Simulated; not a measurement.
**Charge state +2 of Ga_i (6-fold void) in AlGaN2 (P3m1)**

One charge state (+2) of a self-interstitial in AlGaN2 (P3m1), run in a cell of 72 host atoms with 1 Ga put in.

Calculated with an electronic-structure code; plane-wave PAW DFT, PBEsol; relaxation and single points of a defect supercell at fixed charge in a uniform background.

## Step 1: Set-up

The cell holds 73 atoms: 18 Al, 19 Ga and 36 N. Its edges and angles: a = 9.440 Å, b = 9.440 Å, c = 10.193 Å, α = 90.0°, β = 90.0°, γ = 120.0°. It derives from AlGaN2 (space group P3m1). Nearest the centre at fractional (0.111, 0.222, 0.152): Ga73 at 0.00 Å, N51 at 2.06 Å, N3 at 2.06 Å, N11 at 2.06 Å, Ga50 at 2.07 Å, Ga2 at 2.07 Å, Ga10 at 2.07 Å, Al5 at 2.39 Å. The cell carries charge +2.

Structure file:

```xyz
73
Lattice="9.4401 0.0000 0.0000 -4.7200 8.1753 0.0000 0.0000 0.0000 10.1926" Properties=species:S:1:pos:R:3 pbc="T T T"
Al    0.0000    0.0000    5.0939
Ga    1.5733    0.9084    2.5339
N     1.5733    0.9084    0.5736
N     0.0000    0.0000    3.1959
Al    0.0000    0.0000   10.1902
Ga    1.5733    0.9084    7.6302
N     1.5733    0.9084    5.6700
N     0.0000    0.0000    8.2923
Al   -1.5733    2.7251    5.0939
Ga    0.0000    3.6335    2.5339
N     0.0000    3.6335    0.5736
N    -1.5733    2.7251    3.1959
Al   -1.5733    2.7251   10.1902
Ga    0.0000    3.6335    7.6302
N     0.0000    3.6335    5.6700
N    -1.5733    2.7251    8.2923
Al   -3.1467    5.4502    5.0939
Ga   -1.5733    6.3586    2.5339
N    -1.5733    6.3586    0.5736
N    -3.1467    5.4502    3.1959
Al   -3.1467    5.4502   10.1902
Ga   -1.5733    6.3586    7.6302
N    -1.5733    6.3586    5.6700
N    -3.1467    5.4502    8.2923
Al    3.1467    0.0000    5.0939
Ga    4.7200    0.9084    2.5339
N     4.7200    0.9084    0.5736
N     3.1467    0.0000    3.1959
Al    3.1467    0.0000   10.1902
Ga    4.7200    0.9084    7.6302
N     4.7200    0.9084    5.6700
N     3.1467    0.0000    8.2923
Al    1.5733    2.7251    5.0939
Ga    3.1467    3.6335    2.5339
N     3.1467    3.6335    0.5736
N     1.5733    2.7251    3.1959
Al    1.5733    2.7251   10.1902
Ga    3.1467    3.6335    7.6302
N     3.1467    3.6335    5.6700
N     1.5733    2.7251    8.2923
Al    0.0000    5.4502    5.0939
Ga    1.5733    6.3586    2.5339
N     1.5733    6.3586    0.5736
N     0.0000    5.4502    3.1959
Al    0.0000    5.4502   10.1902
Ga    1.5733    6.3586    7.6302
N     1.5733    6.3586    5.6700
N     0.0000    5.4502    8.2923
Al    6.2934    0.0000    5.0939
Ga    7.8667    0.9084    2.5339
N     7.8667    0.9084    0.5736
N     6.2934    0.0000    3.1959
Al    6.2934    0.0000   10.1902
Ga    7.8667    0.9084    7.6302
N     7.8667    0.9084    5.6700
N     6.2934    0.0000    8.2923
Al    4.7200    2.7251    5.0939
Ga    6.2934    3.6335    2.5339
N     6.2934    3.6335    0.5736
N     4.7200    2.7251    3.1959
Al    4.7200    2.7251   10.1902
Ga    6.2934    3.6335    7.6302
N     6.2934    3.6335    5.6700
N     4.7200    2.7251    8.2923
Al    3.1467    5.4502    5.0939
Ga    4.7200    6.3586    2.5339
N     4.7200    6.3586    0.5736
N     3.1467    5.4502    3.1959
Al    3.1467    5.4502   10.1902
Ga    4.7200    6.3586    7.6302
N     4.7200    6.3586    5.6700
N     3.1467    5.4502    8.2923
Ga    0.0000    1.8167    1.5518
```

Screening for the image-charge correction: ε∞ = (5.11, 5.11, 5.28), ε0 = (9.11, 9.11, 10.27), from a response run on this crystal (DFPT, PBEsol) at that run's own cell.

The cell's shortest repeat is 9.4 Å.

Spin is on, and the cell's moment is fixed at 1 μB.

## Step 2: Geometry, PBEsol

Each atom starts 0.05 Å or so off its site in a random direction: a symmetric start keeps its symmetry, and would miss off-centre moves and Jahn–Teller distortions. Forces are taken at one point at (¼, ¼, ¼). The cell holds 2 electrons fewer than the neutral one, with a uniform background that keeps it neutral on the whole. The electron count is odd, so at least one spin is unpaired; this run locks the moment at 1 μB.

The input, qp2_M1.relax/input.yaml:

```yaml
crystal:
  lattice:
    - [3.14668549, 0.0, 0.0]
    - [-1.57334275, 2.72510957, 0.0]
    - [0.0, 0.0, 5.09631801]
  atoms:
    - { symbol: Al, position: [0.0, 0.0, 0.99952902] }
    - { symbol: Ga, position: [0.66666667, 0.33333333, 0.4972043] }
    - { symbol: "N", position: [0.66666667, 0.33333333, 0.11255905] }
    - { symbol: "N", position: [0.0, 0.0, 0.62710764] }
  supercell: [3, 3, 2]
  defects:
    - { interstitial: { symbol: Ga, position: [0.111111, 0.222222, 0.152244] } }
total_charge: 2
basis:
  ecutwfc: 420
  xc_grid: 2
hamiltonian:
  xc: pbesol
kpoints:
  mp_grid: { grid: [1, 1, 1], shift: [0.25, 0.25, 0.25] }
magnetization:
  spin_polarized: true
  initial_magnetization: 1
  spin_locking: { lock_magnetization: hard }
scf:
  occupations: { method: fixed }
  max_iter: 80
output:
  forces: true
  charged_corrections: { epsilon: [5.11, 5.11, 5.28], static_epsilon: [9.11, 9.11, 10.27] }
relax:
  f_tol: 0.02
  max_steps: 80
  random_displacement: { amplitude: 0.05, seed: 458 }
checkpoint:
  write: "../qp2_M1.relax.run"
  compress: false
  write_wavefunctions: true
  write_every: 100000
```

Run with:

```bash
$ dft run input.yaml --threads 4 --pin off --max-ram 7536MiB --backend cpu --events-out ev --progress --plain --runs-dir out
```

Numbers of over 12 decimals in the logs are rounded to 6 here.

What it wrote:

```text
[... repeated set-up lines and file paths are left out, and long positions are rounded to six places ...]
Engine: dft, aarch64-unknown-linux-gnu
Pseudopotentials: kind: paw
Pseudopotential: Al, paw, valence charge 3, recommended cutoff 420 eV (normal), Al.paw
Pseudopotential: Ga, paw, valence charge 13, recommended cutoff 420 eV (normal), Ga.paw
Pseudopotential: N, paw, valence charge 5, recommended cutoff 420 eV (normal), N.paw
Functional definition: PBEsol
  exchange = pbesol_x
  correlation = pbesol_c
Crystal: 73 atoms, lattice volume = 786.622 Å³
Basis set: ecut = 420 eV, 15335 PW (Γ), exchange–correlation on 128×128×144 points (8 copies of the dense FFT grid, shifted against one another)
Bands: 313, of which v1, the nominal top of the filled ones, is band 240 counted from 1 (239 counted from 0)
Symmetry: 1 space group operations
k-points: 1
Non-local potential: Al, projectors of the file, l = 0: 2, l = 1: 2, l = 2: 1
Non-local potential: Ga, projectors of the file, l = 0: 2, l = 1: 2, l = 2: 3, l = 3: 1
Non-local potential: N, projectors of the file, l = 0: 2, l = 1: 2, l = 2: 1
PAW form: soft (Blöchl's): semilocal exchange-correlation on the pseudo side does not see the compensation charge
PAW frozen core: Al, regenerated for the run's functional, and the local potential with it (the file was generated under x = pbe(κ = 0.804, μ = 0.219515), c = pbe(β = 0.066725))
PAW frozen core: Ga, regenerated for the run's functional, and the local potential with it (the file was generated under x = pbe(κ = 0.804, μ = 0.219515), c = pbe(β = 0.066725))
PAW frozen core: N, regenerated for the run's functional, and the local potential with it (the file was generated under x = pbe(κ = 0.804, μ = 0.219515), c = pbe(β = 0.066725))
PAW one-centre angular grid: Al, 110 points (default); XC on 64 Gauss nodes
PAW one-centre angular grid: Ga, 590 points (default); XC on 64 Gauss nodes
PAW one-centre angular grid: N, 110 points (default); XC on 64 Gauss nodes
Initial density: superposition of atomic densities (chi_scale 0.1, normalization cell, long waves kept (reshape's long-wave potential 0.32 eV rms))
Starting moments: Σ|m| = 1 μB on 73 of 73 sites
Initial wavefunctions: pseudopotential atomic-orbital guess
Functional: x = pbesol(κ = 0.804, μ = 0.123457), c = pbesol(β = 0.046)
SCF iter   1: F=—  HF=-94307.183531 eV  |F-HF|=—  |Δ(HF+E_count)|=         —  Δρ=5.99e-2 (↑5.95e-2 ↓5.99e-2)  dr2=1.14e2  dr2_m=1.21e-1  M=1.000 μB ∫|m|=1.064 μB  β_m=0.30  ethr=3.10e-3  ⟨swp⟩=4.0  Hψ=2056  notcnv=0  defer=140
preconditioner: auto → Resta (q_TF=auto, 2.512 Å⁻¹)  ε∞=4.0  [insulator: Δε(μ)=1.216 eV  Ē_g=16.828 eV  n_scr=212 (ndim 8)  ℏωp=29.0 eV  f_vac=0.000  ε∞_Penn≈4.0]
spin=Collinear: Resta preconditioning applied to the charge; magnetization (m = ρ↑ − ρ↓) channel mixes plain (no charge-response kernel on spin).
SCF iter   2: F=—  HF=-94282.043223 eV  |F-HF|=—  |Δ(HF+E_count)|=    2.51e1  Δρ=3.36e-2 (↑3.31e-2 ↓3.36e-2)  dr2=3.43e1  dr2_m=5.96e-2  M=1.000 μB ∫|m|=1.072 μB  β_m=0.46  ethr=3.10e-3  ⟨swp⟩=3.0  Hψ=1079  notcnv=0  defer=141
SCF iter   3: F=—  HF=-94271.537189 eV  |F-HF|=—  |Δ(HF+E_count)|=    1.05e1  Δρ=1.16e-2 (↑1.14e-2 ↓1.16e-2)  dr2=2.99e0  dr2_m=8.26e-3  M=1.000 μB ∫|m|=1.104 μB  β_m=0.67  ethr=3.10e-3  ⟨swp⟩=3.0  Hψ=971  notcnv=0  defer=140
SCF iter   4: F=—  HF=-94270.737075 eV  |F-HF|=—  |Δ(HF+E_count)|=   8.00e-1  Δρ=1.98e-3 (↑1.98e-3 ↓1.94e-3)  dr2=9.02e-2  dr2_m=1.50e-4  M=1.000 μB ∫|m|=1.135 μB  β_m=0.82  ethr=6.23e-4  ⟨swp⟩=4.0  Hψ=1129  notcnv=0  defer=143
SCF iter   5: F=—  HF=-94270.766734 eV  |F-HF|=—  |Δ(HF+E_count)|=   2.97e-2  Δρ=1.20e-3 (↑1.18e-3 ↓1.20e-3)  dr2=3.52e-2  dr2_m=1.03e-5  M=1.000 μB ∫|m|=1.138 μB  β_m=0.71  ethr=1.88e-5  ⟨swp⟩=3.0  Hψ=975  notcnv=0  defer=143
SCF iter   6: F=—  HF=-94270.755769 eV  |F-HF|=—  |Δ(HF+E_count)|=   1.10e-2  Δρ=2.28e-4 (↑2.24e-4 ↓2.28e-4)  dr2=1.32e-3  dr2_m=2.11e-6  M=1.000 μB ∫|m|=1.139 μB  β_m=0.72  ethr=7.36e-6  ⟨swp⟩=3.0  Hψ=975  notcnv=0  defer=143
SCF iter   7: F=—  HF=-94270.756468 eV  |F-HF|=—  |Δ(HF+E_count)|=   6.99e-4  Δρ=9.33e-5 (↑9.33e-5 ↓8.97e-5)  dr2=2.44e-4  dr2_m=2.35e-7  M=1.000 μB ∫|m|=1.139 μB  β_m=0.72  ethr=2.75e-7  ⟨swp⟩=2.0  Hψ=1109  notcnv=0  defer=143
SCF iter   8: F=—  HF=-94270.756516 eV  |F-HF|=—  |Δ(HF+E_count)|=   4.76e-5  Δρ=4.07e-5 (↑4.04e-5 ↓4.07e-5)  dr2=4.64e-5  dr2_m=2.36e-8  M=1.000 μB ∫|m|=1.139 μB  β_m=0.79  ethr=5.10e-8  ⟨swp⟩=2.0  Hψ=967  notcnv=0  defer=143
SCF iter   9: F=-94270.756532 eV  HF=-94270.756533 eV  |F-HF|=8.44e-7  |Δ(HF+E_count)|=   1.72e-5  Δρ=1.47e-5 (↑1.45e-5 ↓1.47e-5)  dr2=7.52e-6  dr2_m=6.93e-9  M=1.000 μB ∫|m|=1.139 μB  ethr=2.09e-9  ⟨swp⟩=4.0  Hψ=1836  notcnv=0
SCF 1 converged in 9 iterations: F = -94270.756532 eV  dr2 = 7.52e-6
  greatest PAW one-centre occupation: 0.997 electrons in one spin orbital (limit 2), on the Ga atom at site 72 (counted from 0), in its partial waves of l = 2
relax step   1: F+E_penalty+E_count = -94270.75653194 eV  Δ(F+E_penalty+E_count) = +0.000e0 eV  max|allowed force component| = 7.162e0 eV/Å  Δτ_max = 0.0000 Å  (9 SCF iters, dr2 threshold 1.00e-5 eV, accepted)
[... the SCF cycles and remarks between the steps are left out from here to the last step ...]
relax step   2: F+E_penalty+E_count = -94275.41317850 eV  Δ(F+E_penalty+E_count) = -4.657e0 eV  max|allowed force component| = 2.058e0 eV/Å  Δτ_max = 0.1794 Å  (7 SCF iters, dr2 threshold 1.00e-4 eV, accepted)
relax step   3: F+E_penalty+E_count = -94276.57623722 eV  Δ(F+E_penalty+E_count) = -1.163e0 eV  max|allowed force component| = 1.333e0 eV/Å  Δτ_max = 0.2000 Å  (7 SCF iters, dr2 threshold 1.00e-4 eV, accepted)
relax step   4: F+E_penalty+E_count = -94276.57655368 eV  Δ(F+E_penalty+E_count) = -3.165e-4 eV  max|allowed force component| = 8.404e-1 eV/Å  Δτ_max = 0.2000 Å  (6 SCF iters, dr2 threshold 1.00e-4 eV, accepted)
relax step   5: F+E_penalty+E_count = -94276.73824982 eV  Δ(F+E_penalty+E_count) = -1.617e-1 eV  max|allowed force component| = 1.289e-1 eV/Å  Δτ_max = 0.1445 Å  (6 SCF iters, dr2 threshold 1.00e-4 eV, accepted)
relax step   6: F+E_penalty+E_count = -94276.76314940 eV  Δ(F+E_penalty+E_count) = -2.490e-2 eV  max|allowed force component| = 1.649e-1 eV/Å  Δτ_max = 0.1045 Å  (8 SCF iters, dr2 threshold 1.04e-6 eV, accepted)
relax step   7: F+E_penalty+E_count = -94276.76822082 eV  Δ(F+E_penalty+E_count) = -5.071e-3 eV  max|allowed force component| = 1.110e-1 eV/Å  Δτ_max = 0.0752 Å  (7 SCF iters, dr2 threshold 1.70e-6 eV, accepted)
relax step   8: F+E_penalty+E_count = -94276.77078722 eV  Δ(F+E_penalty+E_count) = -2.566e-3 eV  max|allowed force component| = 3.231e-2 eV/Å  Δτ_max = 0.0267 Å  (5 SCF iters, dr2 threshold 5.58e-6 eV, accepted)
SCF iter   1: F=—  HF=-94276.770636 eV  |F-HF|=—  |Δ(HF+E_count)|=         —  Δρ=2.13e-4 (↑1.95e-4 ↓2.13e-4)  dr2=4.88e-4  dr2_m=1.20e-5  M=1.000 μB ∫|m|=1.126 μB  β_m=0.30  ethr=9.96e-7  ⟨swp⟩=4.5  Hψ=1256  notcnv=0  defer=143
SCF iter   2: F=—  HF=-94276.770557 eV  |F-HF|=—  |Δ(HF+E_count)|=   7.85e-5  Δρ=1.46e-4 (↑1.34e-4 ↓1.46e-4)  dr2=2.28e-4  dr2_m=6.18e-6  M=1.000 μB ∫|m|=1.126 μB  β_m=0.61  ethr=1.02e-7  ⟨swp⟩=1.0  Hψ=642  notcnv=0  defer=140
SCF iter   3: F=—  HF=-94276.770494 eV  |F-HF|=—  |Δ(HF+E_count)|=   6.30e-5  Δρ=1.69e-5 (↑1.60e-5 ↓1.69e-5)  dr2=6.79e-6  dr2_m=1.16e-7  M=1.000 μB ∫|m|=1.126 μB  β_m=0.62  ethr=4.76e-8  ⟨swp⟩=2.0  Hψ=962  notcnv=0  defer=139
SCF iter   4: F=—  HF=-94276.771199 eV  |F-HF|=—  |Δ(HF+E_count)|=   7.05e-4  Δρ=6.42e-6 (↑6.35e-6 ↓6.42e-6)  dr2=1.23e-6  dr2_m=1.16e-8  M=1.000 μB ∫|m|=1.126 μB  β_m=0.79  ethr=1.42e-9  ⟨swp⟩=2.0  Hψ=966  notcnv=0  defer=139
SCF iter   5: F=—  HF=-94276.771199 eV  |F-HF|=—  |Δ(HF+E_count)|=   1.02e-8  Δρ=2.65e-6 (↑2.60e-6 ↓2.65e-6)  dr2=2.33e-7  dr2_m=1.02e-9  M=1.000 μB ∫|m|=1.126 μB  β_m=0.68  ethr=2.56e-10  ⟨swp⟩=2.0  Hψ=966  notcnv=0  defer=139
SCF iter   6: F=-94276.771199 eV  HF=-94276.771199 eV  |F-HF|=9.46e-10  |Δ(HF+E_count)|=   6.07e-8  Δρ=5.91e-7 (↑5.91e-7 ↓5.85e-7)  dr2=1.21e-8  dr2_m=6.24e-11  M=1.000 μB ∫|m|=1.126 μB  ethr=2.09e-11  ⟨swp⟩=3.0  Hψ=1592  notcnv=0
SCF 9 converged in 6 iterations: F = -94276.771199 eV  dr2 = 1.21e-8
relax step   9: F+E_penalty+E_count = -94276.77119933 eV  Δ(F+E_penalty+E_count) = -4.121e-4 eV  max|allowed force component| = 9.205e-3 eV/Å  Δτ_max = 0.0048 Å  (6 SCF iters, accepted)
NSCF: frozen V_eff on 1 k-points
the band table was solved once a step of the walk had ended and its energy, with any forces and stress, was formed, with the checks that follow a solve (2688 applications of the Hamiltonian). They found nothing against the state; [...]
SCF converged after 6 iterations
Stability checked in part: among states of this total moment the steps that led to this state did not find it unstable. No probe was made; neither looks for a lower state of another moment (fixed_total_moment; see scf.lower_state_search)
Magnetization: 1.0000 μB (240.0000 up, 239.0000 down)
Absolute magnetization: 1.0971 μB (∫|ρ↑−ρ↓|, with the PAW one-centre terms)
Spin contamination: 0.0014 ħ² per cell (⟨S²⟩ above its minimum at these occupations)
Per-site moments (μB) at R_I (Å): [(0.00217089, 0.772058), (0.00858674, 0.763915), (0.092122, 0.779335), [... 70 left out ...]
Free energy (F): -94276.771199 eV
Harris-Foulkes:  -94276.771199 eV  (|F-HF|=9.46e-10)
Internal energy: -94276.771199 eV  (E = F + TS)
E sigma→0 (E₀):  -94276.771199 eV
Fermi energy:    10.660375 (↑ 10.660375, ↓ 8.429128) eV
--- Per-component energies (eV) ---
  E_band       = 48.512175
  E_kinetic    = 7402.084940
  E_local      = -47990.184548  (includes V_loc(G=0)·N_el)
  E_nonlocal   = 9985.345839
  E_hartree    = 21865.375325
  E_xc         = -4169.469627
  E_vxc        = -4389.191589  (∫ρ·V_xc dr)
  E_paw        = -49711.007006  (= ΣΔE_a)
  E_vpaw       = -8690.296624  (= ΣTr[D̂ρ^β])
  E_aug_tail   = 0.001883  (compensation charges beyond the density's cutoff)
  E_ewald      = -31676.670644
  E_core_change = 17.752639  (= ΣΔE_core)
  E_smearing   = -0.000000  (= −TS)
  E_closure    = -0.000000  (closes the sum)
  E_deformation_potential = 35.999464  (in the stress; not in F)
  Σ components = -94276.771199   (vs F -94276.771199, Δ=0.00e0)
--- Forces (eV/Å), atoms counted from 1 ---
  atom   1  Al    -0.00051115     0.00046699     0.00177175
  atom   2  Ga    -0.00166545     0.00058242     0.00264716
  atom   3  N     -0.00246715     0.00154900     0.00584501
  [... 1 atom left out ...]
  atom   5  Al    -0.00068932     0.00148687    -0.00277043
  [... 4 atoms left out ...]
  atom  10  Ga    -0.00222174     0.00661138     0.00434161
  atom  11  N      0.00041822     0.00013344    -0.00079646
  [... 1 atom left out ...]
  atom  13  Al    -0.00296663     0.00139345    -0.00270846
  [... 23 atoms left out ...]
  atom  37  Al    -0.00194581    -0.00003132    -0.00097331
  [... 12 atoms left out ...]
  atom  50  Ga    -0.00338154     0.00037822     0.00257513
  atom  51  N     -0.00008432    -0.00008553    -0.00031688
  [... 21 atoms left out ...]
  atom  73  Ga     0.00920453    -0.00744484    -0.00036755
  max |Σ_I F_I| component: 2.58e-5 eV/Å
--- Charged-cell corrections in eV (Makov–Payne, q = +2.000 e, ε = [9.110, 9.110, 10.270]) ---
  F (periodic)     = -94276.771199  (uncorrected; the corrections below are reported, never added to it)
  E_corr1          = +0.938709  (monopole, q²α_M/2ε̄L, of the cell on which ε is isotropic)
  F Makov-Payne    = -94275.832491  (F + E_corr1; no measured alignment; for a localised charge, not one spread in a band: unchecked)
  no potential alignment in this run, which stands beside a crystal: run the host's input off dft write-host-input, and read the two finished runs by dft place-levels (neither reads a slab, a wire or a sheet, whose cell leaves a vacuum)
--- Band table (eV) ---
  k-point 0 ↑: bands = ["-6.9619", "-6.6919", "-6.6304", "-6.5432", [... 305 left out ...] "17.8593", "17.9130", "18.0451", "18.0968"]
  k-point 0 ↓: bands = ["-6.9028", "-6.6630", "-6.5908", "-6.5191", [... 305 left out ...] "17.8700", "17.9253", "18.0592", "18.1076"]
--- Relaxed structure (9 steps of the walk, 9 accepted, 0 SCFs on fresh bases) ---
  F+E_penalty+E_count = -94276.77119933 eV   max|allowed force component| = 9.205e-3 eV/Å
  atoms:
    - { symbol: Al, position: [-0.009529, -0.005662, 0.512290] }
    - { symbol: Ga, position: [0.221956, 0.111241, 0.313523] }
    - { symbol: N, position: [0.219688, 0.113503, 0.023212] }
    [... 1 atom left out ...]
    - { symbol: Al, position: [-0.009907, -0.019569, 0.976038] }
    [... 4 atoms left out ...]
    - { symbol: Ga, position: [0.224958, 0.455955, 0.265599] }
    - { symbol: N, position: [0.221630, 0.435141, 0.054624] }
    [... 1 atom left out ...]
    - { symbol: Al, position: [-0.005163, 0.338213, 0.991145] }
    [... 23 atoms left out ...]
    - { symbol: Al, position: [0.352611, 0.342980, 0.976009] }
    [... 12 atoms left out ...]
    - { symbol: Ga, position: [0.876923, 0.107935, 0.265622] }
    - { symbol: N, position: [0.897887, 0.111346, 0.054604] }
    [... 21 atoms left out ...]
    - { symbol: Ga, position: [0.127657, 0.205335, 0.135506] }
```

Wall time 3.8 min (4 threads of Arm Neoverse V1, shared host); peak memory 2.8 GiB.

Relaxation path:

| step | energy less that of the first step (eV) | largest force component (eV/Å) |
| --- | --- | --- |
| 1 | 0.0000 | 7.1621 |
| 2 | -4.6566 | 2.0578 |
| 3 | -5.8197 | 1.3335 |
| 4 | -5.8200 | 0.8404 |
| 5 | -5.9817 | 0.1289 |
| 6 | -6.0066 | 0.1649 |
| 7 | -6.0117 | 0.1110 |
| 8 | -6.0143 | 0.0323 |
| 9 | -6.0147 | 0.0092 |

The atoms that moved most (Å, from the sites as typed, ahead of the random displacement, the mean shift of all atoms taken out):

| atom | dx | dy | dz | length |
| --- | --- | --- | --- | --- |
| Ga2 | -0.001 | 0.002 | 0.662 | 0.662 |
| N3 | -0.033 | 0.020 | -0.337 | 0.339 |
| Ga73 | 0.238 | -0.137 | -0.170 | 0.323 |
| Al37 | 0.138 | 0.079 | -0.242 | 0.290 |
| Al5 | 0.001 | -0.159 | -0.241 | 0.289 |
| Ga50 | -0.096 | -0.025 | 0.174 | 0.200 |
| Ga10 | -0.027 | 0.095 | 0.174 | 0.200 |
| N40 | 0.015 | 0.033 | -0.175 | 0.179 |

The largest force component ends at 0.0092 eV/Å, within the tolerance of 0.02 eV/Å. The energy fell by 6.01 eV, counted from the randomly displaced start.

Neighbours of Ga73 at the end:

| atom | distance (Å) |
| --- | --- |
| N3 | 1.889 |
| N51 | 2.061 |
| N11 | 2.061 |
| Ga2 | 2.380 |
| Ga10 | 2.455 |
| Ga50 | 2.456 |
| Al5 | 2.466 |
| Al37 | 2.466 |

[end of part 1 of 2]

[Logs are printed without paths, hosts, clocks, repeated set-up lines and the standing remarks that a program may print on its own settings, such as how far it seeks lower states.]

[Hosts, paths, dates, database ids (printed as entryN), source tags and the programs' standing remarks are cut or masked in the printed files.]

[A defect's name tells the site on which it was built; relaxed atoms can leave that site.]

[For some hosts the program warned that the k-mesh of the response run may be too coarse for force constants and the static dielectric constant; such warnings are not shown here.]
